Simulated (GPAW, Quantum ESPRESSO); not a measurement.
# KTaO3 (Pm-3m): the O K absorption edge, part 2 of 6

Aim: the O K edge of KTaO3 (Pm-3m) by two routes, a Lanczos recursion (XSpectra) and a sum over empty bands (GPAW), to see which features are robust.

Quantum ESPRESSO 7.5 and GPAW 26.7.0; core-hole supercells, plane-wave PAW PBE.

So far. Step 2 (Ground state of the crystal (Quantum ESPRESSO)): The mesh shows a gap of 2.28 eV, so the hole is first treated in a charged cell, without the excited electron. Step 3 (Spectrum without a core hole, O atom 3 (Quantum …): Main maxima below 24 eV (height): 2.5 eV (1.60), 9.2 eV (2.35), 11.7 eV (1.30), 13.3 eV (1.85) and 20.9 eV (1.26).

## Step 5: Reference energy of the supercell (Quantum ESPRESSO)

Level of this step: plane-wave PAW DFT, PBE, scalar-relativistic, self-consistent field (Quantum ESPRESSO).

The photon energy needs a difference of total energies, so the cell and mesh of the coming hole run are first run without a hole.

The input, scf.in:

```
&control
   calculation='scf', prefix='x', pseudo_dir='../pp', outdir='tmp', tprnfor=.true.
/
&system
   ibrav=0, nat=20, ntyp=3, nbnd=84
   ecutwfc=50, ecutrho=360
   occupations='fixed'
/
&electrons
   conv_thr=2.0e-07, electron_maxstep=120
   mixing_beta=0.5
/
ATOMIC_SPECIES
Ta 1.0 Ta.pbe-spn-kjpaw.UPF
K 1.0 K.pbe-spn-kjpaw.UPF
O 1.0 O.pbe-n-kjpaw.UPF
CELL_PARAMETERS angstrom
  3.98830000 3.98830000 3.98830000
  -3.98830000 3.98830000 -3.98830000
  -3.98830000 3.98830000 3.98830000
ATOMIC_POSITIONS crystal
Ta   0.00000000 0.00000000 0.00000000
Ta   0.50000000 0.50000000 0.00000000
Ta   0.00000000 0.50000000 0.50000000
Ta   0.50000000 0.00000000 0.50000000
K    0.50000000 0.00000000 0.00000000
K    0.00000000 0.50000000 0.00000000
K    0.50000000 0.50000000 0.50000000
K    0.00000000 0.00000000 0.50000000
O    0.00000000 0.75000000 0.25000000
O    0.50000000 0.25000000 0.25000000
O    0.00000000 0.25000000 0.75000000
O    0.50000000 0.75000000 0.75000000
O    0.25000000 0.25000000 0.00000000
O    0.75000000 0.75000000 0.00000000
O    0.25000000 0.75000000 0.50000000
O    0.75000000 0.25000000 0.50000000
O    0.25000000 0.00000000 0.75000000
O    0.75000000 0.50000000 0.75000000
O    0.25000000 0.50000000 0.25000000
O    0.75000000 0.00000000 0.25000000
K_POINTS automatic
3 3 3 0 0 0
```

The run is started by

```
> OMP_NUM_THREADS=1 mpirun --oversubscribe --bind-to none -np 4 pw.x -nk 4 -in scf.in > scf.out
```

Log:

```text
     [... banner and references ...]
[banner, memory and clock lines left out]
Found identity + ( -0.5000 -0.5000  0.0000) symmetry
     This is a supercell, fractional translations are disabled
     using ibrav=0 with symmetry is DISCOURAGED, use correct ibrav instead

     G-vector sticks info

     bravais-lattice index     =            0
     lattice parameter (alat)  =      13.0541  a.u.
     unit-cell volume          =    1712.4585 (a.u.)^3
     number of atoms/cell      =           20
[...]
atom    2 type  1   force =    -0.00000000    0.00000000    0.00000000
     atom    3 type  1   force =    -0.00000000   -0.00000000    0.00000000
[...]
atom   19 type  3   force =    -0.00000000    0.00000000   -0.00000000
     atom   20 type  3   force =     0.00000209   -0.00000000    0.00000000

     Total force =     0.000005     Total SCF correction =     0.000008
     SCF correction compared to forces is large: reduce conv_thr to get better values

     XML data file, charge density, pseudopotentials, collected wavefunctions
[key lines of the parts left out:]
!    total energy              =   -3862.83491344 Ry
convergence has been achieved in  19 iterations
```

Elapsed: 99 s, on 4 MPI ranks of Arm Neoverse V1, shared host; peak memory 0.39 GiB.

Reference energy: -1788669.433 eV with the cores included.

## Step 6: The atom with a core hole (Quantum ESPRESSO)

The frozen core must hold the hole, so the absorber gets a data set of its own.

The input, O.pbe-n-kjpaw-1sch.ld1.in:

```
&input
   title='O', zed=8., rel=1, iswitch=3, dft='PBE',
   config='1s1 2s2 2p5'
/
&inputp
   file_pseudopw='O.pbe-n-kjpaw-1sch.UPF', author='',
   lpaw=.true.,
   pseudotype=3,
   lloc=-1,
   rcloc=1.1,
   which_augfun='PSQ',
   rmatch_augfun_nc=.true.,
   nlcc=.true.,
   new_core_ps=.true.,
   rcore=0.7,
   tm=.true.,
   zval=7,
   lgipaw_reconstruction=.true., use_paw_as_gipaw=.true.
/
4
2S  1  0  2.00  0.00  1.00  1.30  0.0
2S  1  0  0.00  1.00  1.00  1.30  0.0
2P  2  1  5.00  0.00  0.90  1.35  0.0
2P  2  1  0.00  0.05  0.90  1.35  0.0
```

The run is started by

```
> ld1.x < O.pbe-n-kjpaw-1sch.ld1.in > O.pbe-n-kjpaw-1sch.ld1.out
```

Log:

```text
     [... banner and references ...]
PAW data will be used for GIPAW calculation
     --------------------------- All-electron run ----------------------------

     O
     scalar relativistic calculation

     atomic number is  8.00
     dft =PBE   lsd =0 sic =0 latt =0  beta=0.20 tr2=1.0E-14
     Exchange-correlation= PBE
                           (   1   4   3   4   0   0   0)
     mesh =1095 r(mesh) =  99.04343 a.u. xmin = -7.00 dx = 0.01250
     1 Ry =  13.60569312 eV, c = 137.03599908

     n l     nl                  e(Ry)          e(Ha)          e(eV)
     1 0     1S 1( 1.00)       -42.2555       -21.1277      -574.9151
     2 0     2S 1( 2.00)        -1.9484        -0.9742       -26.5092
     2 1     2P 1( 5.00)        -0.8534        -0.4267       -11.6109

     final scf error:  9.0E-15 reached in  28 iterations

     Etot =    -110.691273 Ry,     -55.345636 Ha,   -1506.031488 eV

     Ekin =     110.377054 Ry,      55.188527 Ha,    1501.756329 eV
     Encl =    -271.747232 Ry,    -135.873616 Ha,   -3697.309445 eV
     Eh   =      64.143532 Ry,      32.071766 Ha,     872.717207 eV
     Exc  =     -13.464627 Ry,      -6.732313 Ha,    -183.195579 eV

     normalization and overlap integrals

     s(1S/1S) =  1.000000  <r> =   0.1922  <r2> =    0.0497  r(max) =   0.1266
     s(1S/2S) = -0.000243
     s(2S/2S) =  1.000000  <r> =   1.0648  <r2> =    1.3830  r(max) =   0.8151
     s(2P/2P) =  1.000000  <r> =   1.0977  <r2> =    1.6069  r(max) =   0.7104

     ------------------------ End of All-electron run ------------------------

     --------------------- Generating PAW atomic setup --------------------

      Generating local potential from pseudized AE potential:
      Matching radius rcloc =   1.1000

[...]
(   1   4   3   4   0   0   0)
     mesh =1095 r(mesh) =  99.04343 a.u. xmin = -7.00 dx = 0.01250
     1 Ry =  13.60569312 eV, c = 137.03599908

     n l     nl                  e(Ry)          e(Ha)          e(eV)
[...]
final scf error:  9.0E-15 reached in  28 iterations

     Etot =    -110.691273 Ry,     -55.345636 Ha,   -1506.031488 eV

     Ekin =     110.377054 Ry,      55.188527 Ha,    1501.756329 eV
     Encl =    -271.747232 Ry,    -135.873616 Ha,   -3697.309445 eV
     Eh   =      64.143532 Ry,      32.071766 Ha,     872.717207 eV
     Exc  =     -13.464627 Ry,      -6.732313 Ha,    -183.195579 eV

     normalization and overlap integrals

     s(1S/1S) =  1.000000  <r> =   0.1922  <r2> =    0.0497  r(max) =   0.1266
     s(1S/2S) = -0.000243
     s(2S/2S) =  1.000000  <r> =   1.0648  <r2> =    1.3830  r(max) =   0.8151
     s(2P/2P) =  1.000000  <r> =   1.0977  <r2> =    1.6069  r(max) =   0.7104

     ------------------------ End of All-electron run ------------------------

     ---------------------- Testing the pseudopotential ----------------------

     O
     scalar relativistic calculation

     atomic number is  8.00   valence charge is  7.00
     dft = SLA  PW   PBX  PBC   lsd =0 sic =0 latt =0  beta=0.20 tr2=1.0E-14
     mesh =1095 r(mesh) =  99.04343 xmin = -7.00 dx = 0.01250

     n l     nl             e AE (Ry)        e PS (Ry)    De AE-PS (Ry)
     1 0     2S   1( 2.00)       -1.94839       -1.94839        0.00000
     2 1     2P   1( 5.00)       -0.85338       -0.85339        0.00001

     eps = 6.0E-18  iter =  4

     Etot =    -110.691273 Ry,     -55.345636 Ha,   -1506.031488 eV
     Etotps =   -51.563652 Ry,     -25.781826 Ha,    -701.559225 eV

     Ekin =      48.398334 Ry,      24.199167 Ha,     658.492884 eV
     Encl =    -128.343327 Ry,     -64.171663 Ha,   -1746.199920 eV
     Ehrt =      41.845963 Ry,      20.922981 Ha,     569.343330 eV
     Ecxc =     -13.464622 Ry,      -6.732311 Ha,    -183.195520 eV
     (Ecc =      -0.076871 Ry,      -0.038436 Ha,      -1.045890 eV)

     ---------------------- End of pseudopotential test ----------------------
```

It took 0.66 s on 1 MPI rank; peak memory 0.12 GiB.

Removing the core electron and adding it to the valence shell costs the free atom 534.9 eV.

## Step 7: Supercell with FCH, O atom 3 (Quantum ESPRESSO)

The holes are 6.9 Å apart. The excited electron is left out and a uniform background balances the charge.

scf.in: that of step 5 with these lines changed.

```diff
@@ -4,5 +4,6 @@
 &system
-   ibrav=0, nat=20, ntyp=3, nbnd=84
+   ibrav=0, nat=20, ntyp=4, nbnd=84
    ecutwfc=50, ecutrho=360
    occupations='fixed'
+   tot_charge=1
 /
@@ -15,2 +16,3 @@
 K 1.0 K.pbe-spn-kjpaw.UPF
+O0 1.0 O.pbe-n-kjpaw-1sch.UPF
 O 1.0 O.pbe-n-kjpaw.UPF
@@ -29,3 +31,3 @@
 K    0.00000000 0.00000000 0.50000000
-O    0.00000000 0.75000000 0.25000000
+O0   0.00000000 0.75000000 0.25000000
 O    0.50000000 0.25000000 0.25000000
```

The run is started by

```
> OMP_NUM_THREADS=1 mpirun --oversubscribe --bind-to none -np 4 pw.x -nk 4 -in scf.in > scf.out
```

Log:

```text
     [... banner and references ...]
[banner, memory and clock lines left out]
using ibrav=0 with symmetry is DISCOURAGED, use correct ibrav instead

     G-vector sticks info

     bravais-lattice index     =            0
     lattice parameter (alat)  =      13.0541  a.u.
     unit-cell volume          =    1712.4585 (a.u.)^3
     number of atoms/cell      =           20
     number of atomic types    =            4
     number of electrons       =       160.00
     number of Kohn-Sham states=           84
     kinetic-energy cutoff     =      50.0000  Ry
     charge density cutoff     =     360.0000  Ry
     scf convergence threshold =      2.0E-07
     mixing beta               =       0.5000
     number of iterations used =            8  plain     mixing
     Exchange-correlation= SLA  PW   PBX  PBC
                           (   1   4   3   4   0   0   0)

     celldm(1)=  13.054111  celldm(2)=   0.000000  celldm(3)=   0.000000
     celldm(4)=   0.000000  celldm(5)=   0.000000  celldm(6)=   0.000000

     crystal axes: (cart. coord. in units of alat)
               a(1) = (   0.577350   0.577350   0.577350 )
               a(2) = (  -0.577350   0.577350  -0.577350 )
               a(3) = (  -0.577350   0.577350   0.577350 )

     reciprocal axes: (cart. coord. in units 2 pi/alat)
               b(1) = (  0.866025  0.866025  0.000000 )
               b(2) = ( -0.000000  0.866025 -0.866025 )
               b(3) = ( -0.866025  0.000000  0.866025 )

     PseudoPot. #1 for Ta:     Pseudo is Projector augmented-wave + core cor, Zval = 13.0

     ../pp/K.pbe-spn-kjpaw.UPF
     Pseudo is Projector augmented-wave + core cor, Zval =  9.0
     Shape of augmentation charge: PSQ
[...]
total energy              =   -3873.81667371 Ry
     estimated scf accuracy    <       0.00000036 Ry

     iteration # 20     ecut=    50.00 Ry     beta= 0.50
     Davidson diagonalization with overlap
     ethr =  2.25E-10,  avg # of iterations =  6.8

     End of self-consistent calculation

          k = 0.0000 0.0000 0.0000 ( 10149 PWs)   bands (ev):

   -59.2083 -59.2074 -58.6960 -58.6954 -25.9469 -25.8275 -25.6201 -25.6201
   -25.6170 -25.6170 -25.2205 -25.1933 -25.1933 -25.1892 -25.1892 -25.1320
   -18.3175 -18.2734 -18.2734 -18.2730 -13.0207  -8.5767  -8.2240  -8.2172
[...]
6.8141   7.1562   7.1562   7.3682   7.4015   7.4546   7.4546   7.7539
     7.7697   7.7697   8.0045   8.1131   8.1131   8.6291   8.6291   8.8374
    10.9239  10.9239  11.0301  13.3542

     [... bands of 5 further k-points ...]

     highest occupied, lowest unoccupied level (ev):     8.8665   10.9239

!    total energy              =   -3873.81667372 Ry
     total all-electron energy =   -131426.040973 Ry
     estimated scf accuracy    <       0.00000006 Ry

     The total energy is the sum of the following terms:
     one-electron contribution =    -279.87837140 Ry
     hartree contribution      =     233.95452309 Ry
     xc contribution           =    -299.28758276 Ry
     ewald contribution        =    -837.79397227 Ry
     one-center paw contrib.   =   -2690.81127039 Ry

     convergence has been achieved in  20 iterations

     Forces acting on atoms (cartesian axes, Ry/au):

     atom    1 type  1   force =    -0.00000000   -0.00000000   -0.19076725
     atom    2 type  1   force =    -0.00000000   -0.00000000    0.00000000
     atom    3 type  1   force =     0.00000000    0.00000000    0.19076725
[...]
atom   19 type  4   force =    -0.03076555   -0.00000000   -0.01616768
     atom   20 type  4   force =     0.03076555    0.00000000    0.01616768

     Total force =     0.288027     Total SCF correction =     0.000084

     XML data file, charge density, pseudopotentials, collected wavefunctions
```

It took 2.5 min on 4 MPI ranks; peak memory 0.42 GiB; 9.8 min of CPU time.

Energy with the hole: -1788142.382 eV, cores included.

[end of part 2 of 6]

[Banner, clock and machine lines of the logs are left out without a mark of their own.]

[Logs are printed without paths, hosts, clocks, repeated set-up lines and the standing remarks that a program may print on its own settings, such as how far it seeks lower states.]

[Hosts, paths, dates, database ids (printed as entryN), source tags and the programs' standing remarks are cut or masked in the printed files.]

[Lists of maxima count a maximum above −3 eV only where it reaches 4 % of the highest in the window and stands out from its surroundings by 2 % of it (1.5 % where it reaches 55 %); shoulders and weaker maxima are passed over, and of the rest the first, up to two pre-edge ones and the few strongest are named.]
